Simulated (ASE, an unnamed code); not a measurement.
# Structural relaxation of cubic perovskite-type KMgH3, displaced supercell (135 atoms)

How does cubic perovskite-type KMgH3, displaced supercell (135 atoms) relax, and what do bonds, charges and levels look like afterwards?

Program: the unnamed code. Level of theory: Kohn-Sham DFT, PBE, PAW (set soft_2), plane waves. Results are calculated unless marked as measured.

## Step 1: The structure

The cell holds 135 atoms: 27 K, 27 Mg and 81 H. Its edges and angles: a = 12.075 Å, b = 12.075 Å, c = 12.075 Å, α = 90.0°, β = 90.0°, γ = 90.0°. It derives from KMgH3 (cubic perovskite-type), repeated 3×3×3. Cubic perovskite-type KMgH3 (cell 4.025, 4.025, 4.025, 90, 90, 90), 3 x 3 x 3 conventional cells; every coordinate displaced by a Gaussian of 0.05 Å.

What the set-up can't give: The Brillouin zone is sampled at Γ only, in a cell whose shortest periodic width is 12 Å.

## Step 2: Single point at the start

The forces at the start show how far the geometry lies from a minimum of this functional.

File input.yaml:

```yaml
crystal:
  lattice:
    - [12.075, 0.0, 0.0]
    - [0.0, 12.075, 0.0]
    - [0.0, 0.0, 12.075]
  atoms:
    - { symbol: K, position: [0.99293, 0.99798, 0.00571] }
    - { symbol: Mg, position: [0.15961, 0.16177, 0.17371] }
    - { symbol: H, position: [0.16129, 0.16754, 0.0026] }
    - { symbol: H, position: [0.99707, 0.16451, 0.16862] }
    - { symbol: H, position: [0.16459, 0.00184, 0.15801] }
    - { symbol: K, position: [0.99563, 0.00068, 0.33795] }
    - { symbol: Mg, position: [0.16481, 0.16516, 0.50026] }
    - { symbol: H, position: [0.1692, 0.16687, 0.33108] }
    - { symbol: H, position: [0.99534, 0.16582, 0.50013] }
    - { symbol: H, position: [0.16222, 0.99573, 0.50131] }
    - { symbol: K, position: [0.00661, 0.99724, 0.67198] }
    - { symbol: Mg, position: [0.16544, 0.16413, 0.83367] }
    - { symbol: H, position: [0.17028, 0.17226, 0.66769] }
    - { symbol: H, position: [0.00445, 0.16182, 0.83078] }
    - { symbol: H, position: [0.17254, 0.00023, 0.82848] }
    - { symbol: K, position: [0.00231, 0.3388, 0.0079] }
    - { symbol: Mg, position: [0.1661, 0.49785, 0.16512] }
    - { symbol: H, position: [0.16062, 0.49655, 0.00048] }
    - { symbol: H, position: [0.99778, 0.49718, 0.1676] }
    - { symbol: H, position: [0.16168, 0.33779, 0.16974] }
    - { symbol: K, position: [0.9954, 0.3315, 0.33317] }
    - { symbol: Mg, position: [0.16789, 0.50076, 0.49944] }
    - { symbol: H, position: [0.16683, 0.4972, 0.3315] }
    - { symbol: H, position: [0.00215, 0.4954, 0.50175] }
    - { symbol: H, position: [0.16962, 0.33361, 0.49732] }
    - { symbol: K, position: [0.01084, 0.33251, 0.67505] }
    - { symbol: Mg, position: [0.16489, 0.50677, 0.83205] }
    - { symbol: H, position: [0.16589, 0.49742, 0.66807] }
    - { symbol: H, position: [0.99291, 0.49745, 0.83437] }
    - { symbol: H, position: [0.16654, 0.33771, 0.83735] }
    - { symbol: K, position: [0.99841, 0.66173, 0.99781] }
    - { symbol: Mg, position: [0.16462, 0.82991, 0.17706] }
    [... 97 atom lines left out ...]
    - { symbol: H, position: [0.83075, 0.66077, 0.50067] }
    - { symbol: K, position: [0.65945, 0.66639, 0.66087] }
    - { symbol: Mg, position: [0.83543, 0.82798, 0.83691] }
    - { symbol: H, position: [0.83458, 0.82911, 0.65604] }
    - { symbol: H, position: [0.65959, 0.8329, 0.83864] }
    - { symbol: H, position: [0.82904, 0.66986, 0.83355] }
kpoints:
  mp_grid: { grid: [1, 1, 1] }
hamiltonian:
  xc: pbe
scf:
  occupations: { method: gaussian, width: 0.05 }
output:
  forces: true
  stress: true
  populations: intrinsic
  dos:
    method: { smearing: { sigma: 0.1 } }
    de: 0.1
    projected: { site_lists: { H: [H], K: [K], Mg: [Mg] } }
  eigenvalues: true
```

Started as:

```console
dft run input.yaml --threads 4 --pin off --max-ram 8192MiB --backend cpu --events-out ev --progress --plain --runs-dir out
```

Numbers of over 12 decimals in the logs are rounded to 6 here.

What it wrote:

```text
Engine: dft, x86_64-unknown-linux-gnu
Pseudopotentials: kind: paw
Pseudopotential: K, paw, valence charge 9, recommended cutoff 420 eV (normal), K.paw
Pseudopotential: Mg, paw, valence charge 10, recommended cutoff 420 eV (normal), Mg.paw
Pseudopotential: H, paw, valence charge 1, recommended cutoff 420 eV (normal), H.paw
[... 5 lines on functional and potentials left out ...]
Crystal: 135 atoms, lattice volume = 1760.603 Å³
Basis set: ecut = 420 eV, 34457 PW (Γ), exchange–correlation on 162×162×162 points (8 copies of the dense FFT grid, shifted against one another)
Bands: 432, of which v1, the nominal top of the filled ones, is band 297 counted from 1 (296 counted from 0)
Symmetry: 1 space group operations
Space group: P1 (ITA 1), of the structure as read, at distance tolerance 1.2e-4 Å
k-points: 1
[... 7 lines on functional and potentials left out ...]
Initial density: superposition of atomic densities (neutral atoms: chi_scale 0, normalization atom), corrected by the library's trained network
Initial wavefunctions: pseudopotential atomic-orbital guess
Functional: x = pbe(κ = 0.804, μ = 0.219515), c = pbe(β = 0.066725)
SCF iter   1: F=—  HF=-94782.240969 eV  |F-HF|=—  |Δ(HF+E_count)|=         —  Δρ=5.38e-4  dr2=7.26e-3  ethr=1.77e-3  ⟨swp⟩=8.0  Hψ=2105  notcnv=0  defer=70
preconditioner: auto → Resta (q_TF=auto, 2.276 Å⁻¹)  ε∞=2.3  [insulator: Δε(μ)=3.493 eV  Ē_g=13.714 eV  σ=0.050 eV  W_gap=1.00  n_scr=364 (ndim 8)  ℏωp=15.9 eV  f_vac=0.000  D(μ)=0.00/eV (n_scr^D=0)  ε∞_Penn≈2.3]
SCF iter   2: F=—  HF=-94782.200042 eV  |F-HF|=—  |Δ(HF+E_count)|=   4.09e-2  Δρ=3.22e-4  dr2=2.08e-3  ethr=1.22e-6  ⟨swp⟩=3.0  Hψ=821  notcnv=0  defer=90
SCF iter   3: F=—  HF=-94782.200559 eV  |F-HF|=—  |Δ(HF+E_count)|=   5.17e-4  Δρ=1.37e-4  dr2=4.15e-4  ethr=3.51e-7  ⟨swp⟩=2.0  Hψ=467  notcnv=0  defer=90
SCF iter   4: F=—  HF=-94782.200896 eV  |F-HF|=—  |Δ(HF+E_count)|=   3.37e-4  Δρ=4.07e-5  dr2=2.23e-5  ethr=6.98e-8  ⟨swp⟩=2.0  Hψ=467  notcnv=0  defer=90
SCF iter   5: F=—  HF=-94782.203224 eV  |F-HF|=—  |Δ(HF+E_count)|=   2.33e-3  Δρ=1.21e-5  dr2=1.84e-6  ethr=3.76e-9  ⟨swp⟩=2.0  Hψ=602  notcnv=0  defer=90
SCF iter   6: F=-94782.203225 eV  HF=-94782.203225 eV  |F-HF|=7.56e-8  |Δ(HF+E_count)|=   6.66e-7  Δρ=2.74e-6  dr2=8.16e-8  ethr=1.68e-11  ⟨swp⟩=18.0  Hψ=2754  notcnv=0
SCF 1 converged in 6 iterations: F = -94782.203225 eV  dr2 = 8.16e-8
  greatest PAW one-centre occupation: 1.000 electrons in one spin orbital (limit 2), on the Mg atom at site 111 (counted from 0), in its partial waves of l = 0
SCF converged after 6 iterations
Free energy (F): -94782.203225 eV
Harris-Foulkes:  -94782.203225 eV  (|F-HF|=7.56e-8)
Internal energy: -94782.203225 eV  (E = F + TS)
E sigma→0 (E₀):  -94782.203225 eV
Fermi energy:    4.752582 eV
--- Per-component energies (eV) ---
  E_band       = -12777.046075
  E_kinetic    = 10032.462603
  E_local      = -61194.135227  (includes V_loc(G=0)·N_el)
  E_nonlocal   = 3023.351205
  E_hartree    = 21690.040432
  E_xc         = -5185.230619
  E_vxc        = -6435.235133  (∫ρ·V_xc dr)
  E_paw        = -29042.788537  (= ΣΔE_a)
  E_vpaw       = -1583.482201  (= ΣTr[D̂ρ^β])
  E_aug_tail   = -0.094414  (compensation charges beyond the density's cutoff)
  E_ewald      = -34105.808668
  E_smearing   = -0.000000  (= −TS)
  E_closure    = -0.000000  (closes the sum)
  Σ components = -94782.203225   (vs F -94782.203225, Δ=0.00e0)
--- Forces (eV/Å), atoms counted from 1 ---
  atom   1  K      0.16735911    -0.03852852    -0.13654760
  atom   2  Mg     0.11931817     0.27720740    -0.59389325
  atom   3  H      0.04699908    -0.00287508    -0.03814581
  atom   4  H      0.14486613     0.06675910     0.07848403
  atom   5  H     -0.04584532    -0.14018634     0.26372014
  atom   6  K     -0.05367926    -0.19422424    -0.04387880
  atom   7  Mg     0.08500800     0.09325875     0.05825280
  atom   8  H     -0.09424864    -0.05741454     0.35231844
  atom   9  H      0.35659073     0.04374026     0.00186625
  atom  10  H      0.05725765     0.29258165     0.01755822
  atom  11  K     -0.29819461     0.07275048    -0.12630270
  atom  12  Mg     0.26532543     0.17902903     0.16511565
  atom  13  H     -0.08104126    -0.10109096    -0.16673962
  atom  14  H     -0.25907064     0.09534740    -0.02775985
[...]
atom 134  H      0.45954530    -0.03499012    -0.18900527
  atom 135  H      0.06397759    -0.15304620    -0.03670717
  max |Σ_I F_I| component: 9.43e-5 eV/Å
--- Stress (GPa, compression-positive) ---
        0.145728       0.007882      -0.006427
        0.007882       0.159701       0.005508
       -0.006427       0.005508       0.207392
  P = ⅓ Tr σ = 0.1709 GPa (1.709 kbar)
--- Band table (eV) ---
  k-point 0: bands = ["-71.5192", "-71.3918", "-71.3729", "-71.3703", [... 416 levels ...], "11.7540", "11.7814", "11.8031", "11.8184", "11.8314", "11.8597", "11.8640", "11.8765", "11.9030", "11.9235", "11.9625", "11.9795"]
--- intrinsic populations: 135 sites ---
  site symbol       q [e]
     0      K      8.3249
     1     Mg      8.5860
     2      H      1.6943
[...]
134      H      1.6927
  spilling = 0.000000 (of n_electrons = 594.000000)
```

It took 19 s on 4 threads of Intel Xeon Platinum 8259CL at 2.50GHz (Skylake/Cascade Lake), shared host; peak memory 2.3 GiB; 71 s of CPU time.

The column dr2 measures how far the density is from self-consistency, as an energy; F and HF (Harris–Foulkes) agree once it is small.

The run gave:

```yaml
free_energy: -94782.2032 eV
free_energy_per_atom: -702.0904 eV/atom
scf_cycles: 6
pressure: 0.1709 GPa
r_m_s_force_component: 0.1991 eV/Å
longest_force: 1.135 eV/Å
fermi_energy: 4.753 eV
spacing_of_highest_filled_and_lowest_empty_level: 3.484 eV
```

The r.m.s. force component of 0.20 eV/Å and the pressure of 0.17 GPa set the starting point.

Length of the force by element:

```tsv
element	coordination	atoms	mean length of the force (eV/Å)	spread	least	most
H	all	81	0.234	0.124	0.0606	0.781
K	all	27	0.263	0.0995	0.107	0.506
Mg	all	27	0.503	0.229	0.139	1.14
```

## Step 3: Cell and atoms relaxed

The cell is relaxed with the atoms, since the starting lattice needn't suit this functional.

input.yaml, the sections that differ from step 2:

```yaml
output:
  forces: true
relax:
  f_tol: 0.05
  max_steps: 200
  cell: {}
# crystal, kpoints, hamiltonian, scf: as in step 2
```

What it wrote:

```text
[...]
Crystal: 135 atoms, lattice volume = 1760.603 Å³
Basis set: ecut = 420 eV, 34457 PW (Γ), exchange–correlation on 162×162×162 points (8 copies of the dense FFT grid, shifted against one another)
Bands: 432, of which v1, the nominal top of the filled ones, is band 297 counted from 1 (296 counted from 0)
Symmetry: 1 space group operations
[...]
k-points: 1
[...]
SCF iter   1: F=—  HF=-94782.240968 eV  |F-HF|=—  |Δ(HF+E_count)|=         —  Δρ=5.38e-4  dr2=7.26e-3  ethr=1.77e-3  ⟨swp⟩=8.0  Hψ=2105  notcnv=0  defer=70
[...]
SCF iter   6: F=-94782.203225 eV  HF=-94782.203225 eV  |F-HF|=7.56e-8  |Δ(HF+E_count)|=   6.66e-7  Δρ=2.74e-6  dr2=8.16e-8  ethr=1.68e-11  ⟨swp⟩=3.0  Hψ=1362  notcnv=0
SCF 1 converged in 6 iterations: F = -94782.203225 eV  dr2 = 8.16e-8
[...]
relax step   1: F+E_penalty+E_count = -94782.20322459 eV  Δ(F+E_penalty+E_count) = +0.000e0 eV  max|allowed force component| = 8.574e-1 eV/Å  Δτ_max = 0.0000 Å  P = +0.171 GPa  Ω = 1760.603 Å³  (6 SCF iters, dr2 threshold 1.00e-7 eV, accepted)
[...]
relax step   2: F+E_penalty+E_count = -94783.24862864 eV  Δ(F+E_penalty+E_count) = -1.045e0 eV  max|allowed force component| = 5.274e-1 eV/Å  Δτ_max = 0.1950 Å  P = +0.213 GPa  Ω = 1749.272 Å³  energy of the carried Pulay correction = +6.129e-3 eV  (6 SCF iters, dr2 threshold 1.35e-5 eV, accepted)
[...]
relax step   3: F+E_penalty+E_count = -94783.69764346 eV  Δ(F+E_penalty+E_count) = -4.490e-1 eV  max|allowed force component| = 1.035e-2 eV/Å  Δτ_max = 0.0986 Å  P = +0.061 GPa  Ω = 1754.946 Å³  energy of the carried Pulay correction = +3.055e-3 eV  (5 SCF iters, dr2 threshold 1.35e-5 eV, accepted)
[...]
relax step   4: F+E_penalty+E_count = -94783.69759258 eV  Δ(F+E_penalty+E_count) = +5.088e-5 eV  max|allowed force component| = 6.925e-4 eV/Å  Δτ_max = 0.0066 Å  P = -0.001 GPa  Ω = 1758.039 Å³  energy of the carried Pulay correction = +1.383e-3 eV  (6 SCF iters, dr2 threshold 1.15e-8 eV, accepted)
[...]
relax step   5: F+E_penalty+E_count = -94783.69759258 eV  Δ(F+E_penalty+E_count) = -5.239e-10 eV  max|allowed force component| = 6.912e-4 eV/Å  Δτ_max = 0.0000 Å  P = -0.002 GPa  Ω = 1758.039 Å³  stress off target by 2.38e-3 GPa  SCF on the basis re-selected at this cell (its energy is not comparable with the rows above)  (9 SCF iters)
basis re-selected at this cell: Δ(F+E_penalty+E_count) = -5.239e-10 eV, ΔP = -0.000 GPa vs the last step (what re-selecting the basis moved, of the pressure what is left beyond the Pulay correction that the steps carried, after the strain that the cell walked since its last selection, [...]
SCF converged after 9 iterations
Free energy (F): -94783.697593 eV
[...]
Internal energy: -94783.697593 eV  (E = F + TS)
E sigma→0 (E₀):  -94783.697593 eV
Fermi energy:    4.781557 eV
[...]
--- Forces (eV/Å), atoms counted from 1 ---
  atom   1  K     -0.00000140     0.00016610     0.00011836
  atom   2  Mg     0.00014978     0.00010914     0.00001143
  atom   3  H      0.00036443    -0.00007633     0.00008857
  atom   4  H      0.00023136    -0.00010696    -0.00044281
  atom   5  H      0.00036812     0.00001743     0.00004563
  atom   6  K      0.00038969     0.00010958    -0.00014102
  atom   7  Mg    -0.00009702     0.00007854    -0.00003430
  atom   8  H     -0.00003700     0.00055982    -0.00006085
  atom   9  H     -0.00007000    -0.00005444    -0.00014924
  atom  10  H      0.00025669    -0.00006781    -0.00042740
  atom  11  K      0.00020481    -0.00009949    -0.00032043
  atom  12  Mg    -0.00024313    -0.00006929    -0.00005067
  atom  13  H     -0.00038020    -0.00028283     0.00003930
  atom  14  H     -0.00010243     0.00004424     0.00037870
[...]
atom 134  H      0.00004061    -0.00006644     0.00007991
  atom 135  H      0.00000827    -0.00027635     0.00000989
  max |Σ_I F_I| component: 2.99e-4 eV/Å
--- Stress (GPa, compression-positive) ---
       -0.001581       0.000101       0.000053
        0.000101      -0.001019       0.000002
        0.000053       0.000002      -0.002377
  P = ⅓ Tr σ = -0.0017 GPa (-0.017 kbar)
--- Relaxed structure (4 steps of the walk, 4 accepted, 1 SCFs on fresh bases) ---
  F+E_penalty+E_count = -94783.69759258 eV   max|allowed force component| = 6.912e-4 eV/Å   (the final SCF, on the basis selected at the relaxed cell)
  cell:  # Å, volume = 1758.0390 Å³
    - [12.069116, -1.6131905348818983e-5, -8.456814566867139e-6]
    - [-1.6131905348818983e-5, 12.068973, -3.214950239073896e-7]
    - [-8.456814566867139e-6, -3.214950239073896e-7, 12.069318]
  atoms:
    - { symbol: K, position: [0.999018, 0.999534, 1.2358102809419008e-5] }
    - { symbol: Mg, position: [0.165662, 0.166195, 0.166692] }
    - { symbol: H, position: [0.165648, 0.166213, 1.6734621017976433e-5] }
    - { symbol: H, position: [0.999000, 0.166219, 0.166726] }
[...]
- { symbol: H, position: [0.832352, 0.666230, 0.833352] }
```

Elapsed: 71 s, on 4 threads; peak memory 2.3 GiB.

Relaxation path:

```tsv
step	energy less that of the first step (eV)	largest force component (eV/Å)	pressure (GPa)	volume (Å³)
1	0.0000	0.8574	0.17	1760.60
2	-1.0454	0.5274	0.21	1749.27
3	-1.4944	0.0103	0.06	1754.95
4	-1.4944	0.0007	0.00	1758.04
5*	-1.4944	0.0007	0.00	1758.04
```

Relaxation steps marked * repeat the geometry before them on a plane-wave basis chosen anew for their cell, so energy and pressure can jump there.

```tsv
cell as run	before	after	change
a (Å)	12.075	12.069	-0.0 %
b (Å)	12.075	12.069	-0.0 %
c (Å)	12.075	12.069	-0.0 %
volume (Å³/atom)	13.04	13.02	-0.1 %
```

The atoms that moved most (Å, as changes of fractional coordinates times the final cell):

```tsv
atom	dx	dy	dz	length
K26	-0.142	0.005	-0.101	0.175
K51	-0.063	-0.126	0.029	0.144
H133	-0.027	0.045	0.129	0.139
Mg77	-0.054	-0.097	-0.073	0.133
Mg32	0.013	0.036	-0.125	0.131
K106	0.119	-0.051	-0.014	0.131
H108	-0.057	-0.114	0.026	0.130
K71	-0.034	-0.067	0.104	0.129
```

The relaxation changed the energy by -11.1 meV/atom, and atoms moved by 0.082 Å r.m.s., 0.17 Å at most.

## Step 4: Structure statistics after relaxation

Bonds before and after, by the cutoffs listed below:

```tsv
pair	bonds before	bonds after	mean before (Å)	mean after (Å)	spread before (Å)	spread after (Å)
H-K	324	324	2.848	2.845	0.071	0.000
H-Mg	162	162	2.015	2.012	0.061	0.000
```

Density 1.69 g/cm³, 13.02 Å³ an atom.

g(r), total and by pair (bins of 0.2 Å):

```tsv
r (Å)	total	H-H	H-K	H-Mg	K-K	K-Mg	Mg-Mg
2.00	3.03	0.00	0.00	12.65	0.00	0.00	0.00
2.20	0.00	0.00	0.00	0.00	0.00	0.00	0.00
2.40	0.00	0.00	0.00	0.00	0.00	0.00	0.00
2.60	0.00	0.00	0.00	0.00	0.00	0.00	0.00
2.80	6.25	8.65	13.00	0.00	0.00	0.00	0.00
3.00	0.00	0.00	0.00	0.00	0.00	0.00	0.00
3.20	0.00	0.00	0.00	0.00	0.00	0.00	0.00
3.40	1.38	0.00	0.00	0.00	0.00	17.15	0.00
3.60	0.00	0.00	0.00	0.00	0.00	0.00	0.00
3.80	0.00	0.00	0.00	0.00	0.00	0.00	0.00
4.00	1.92	3.20	0.00	0.00	9.60	0.00	9.60
4.20	0.00	0.00	0.00	0.00	0.00	0.00	0.00
4.40	2.48	0.00	0.00	10.35	0.00	0.00	0.00
4.60	0.00	0.00	0.00	0.00	0.00	0.00	0.00
4.80	0.00	0.00	0.00	0.00	0.00	0.00	0.00
5.00	4.10	5.70	8.55	0.00	0.00	0.00	0.00
5.20	0.00	0.00	0.00	0.00	0.00	0.00	0.00
5.40	0.00	0.00	0.00	0.00	0.00	0.00	0.00
5.60	1.93	3.22	0.00	0.00	9.65	0.00	9.65
5.80	0.00	0.00	0.00	0.00	0.00	0.00	0.00
6.00	1.72	0.00	0.00	7.15	0.00	0.00	0.00
6.20	0.00	0.00	0.00	0.00	0.00	0.00	0.00
6.40	2.45	3.40	5.10	0.00	0.00	0.00	0.00
6.60	1.11	0.00	0.00	0.00	0.00	13.95	0.00
6.80	0.00	0.00	0.00	0.00	0.00	0.00	0.00
7.00	0.85	1.42	0.00	0.00	4.26	0.00	4.26
7.20	0.94	0.00	0.00	3.92	0.00	0.00	0.00
7.40	0.00	0.00	0.00	0.00	0.00	0.00	0.00
```

Bonds by pair of elements; cutoffs follow the first minimum of g(r), held within bounds set by covalent radii, and pairs that aren't listed don't count as bonded:

```tsv
pair A-B	cutoff (Å)	bonds	mean length (Å)	spread (Å)	shortest (Å)	B about A	A about B
H-K	3.23	324	2.85	0	2.84	4	12
H-Mg	2.43	162	2.01	0	2.01	2	6
```

How many atoms have how many bonded neighbours:

```tsv
element	mean	6	12
H	6	81	0
K	12	0	27
Mg	6	27	0
```

Bond angles, per cent of each kind in bins of 5°:

```tsv
angle (°)	K-H-Mg	K-H-K	H-Mg-H	Mg-H-Mg
85–90	49.2	34.6	39.8	0.0
90–95	50.8	32.1	40.2	0.0
95–100	0.0	0.0	0.0	0.0
100–105	0.0	0.0	0.0	0.0
105–110	0.0	0.0	0.0	0.0
110–115	0.0	0.0	0.0	0.0
115–120	0.0	0.0	0.0	0.0
120–125	0.0	0.0	0.0	0.0
125–130	0.0	0.0	0.0	0.0
130–135	0.0	0.0	0.0	0.0
135–140	0.0	0.0	0.0	0.0
140–145	0.0	0.0	0.0	0.0
145–150	0.0	0.0	0.0	0.0
150–155	0.0	0.0	0.0	0.0
155–160	0.0	0.0	0.0	0.0
160–165	0.0	0.0	0.0	0.0
165–170	0.0	0.0	0.0	0.0
170–175	0.0	0.0	0.0	0.0
175–180	0.0	33.3	20.0	100.0
```

Bond angles (no mean is given where the spread exceeds 20°):

```tsv
angle	count	mean (°)	spread (°)
K-H-Mg	648	90	0
K-H-K	486	-	-
H-Mg-H	405	-	-
Mg-H-Mg	81	180	0
```

With the cutoffs above, all H atoms have 6, all K atoms have 12 and all Mg atoms have 6 bonded neighbours.

(Part 1 of 2 ends here.)

[Logs are printed without paths, hosts, clocks, repeated set-up lines and the standing remarks that a program may print on its own settings, such as how far it seeks lower states.]

[Hosts, paths, dates, database ids (printed as entryN), source tags and the programs' standing remarks are cut or masked in the printed files.]
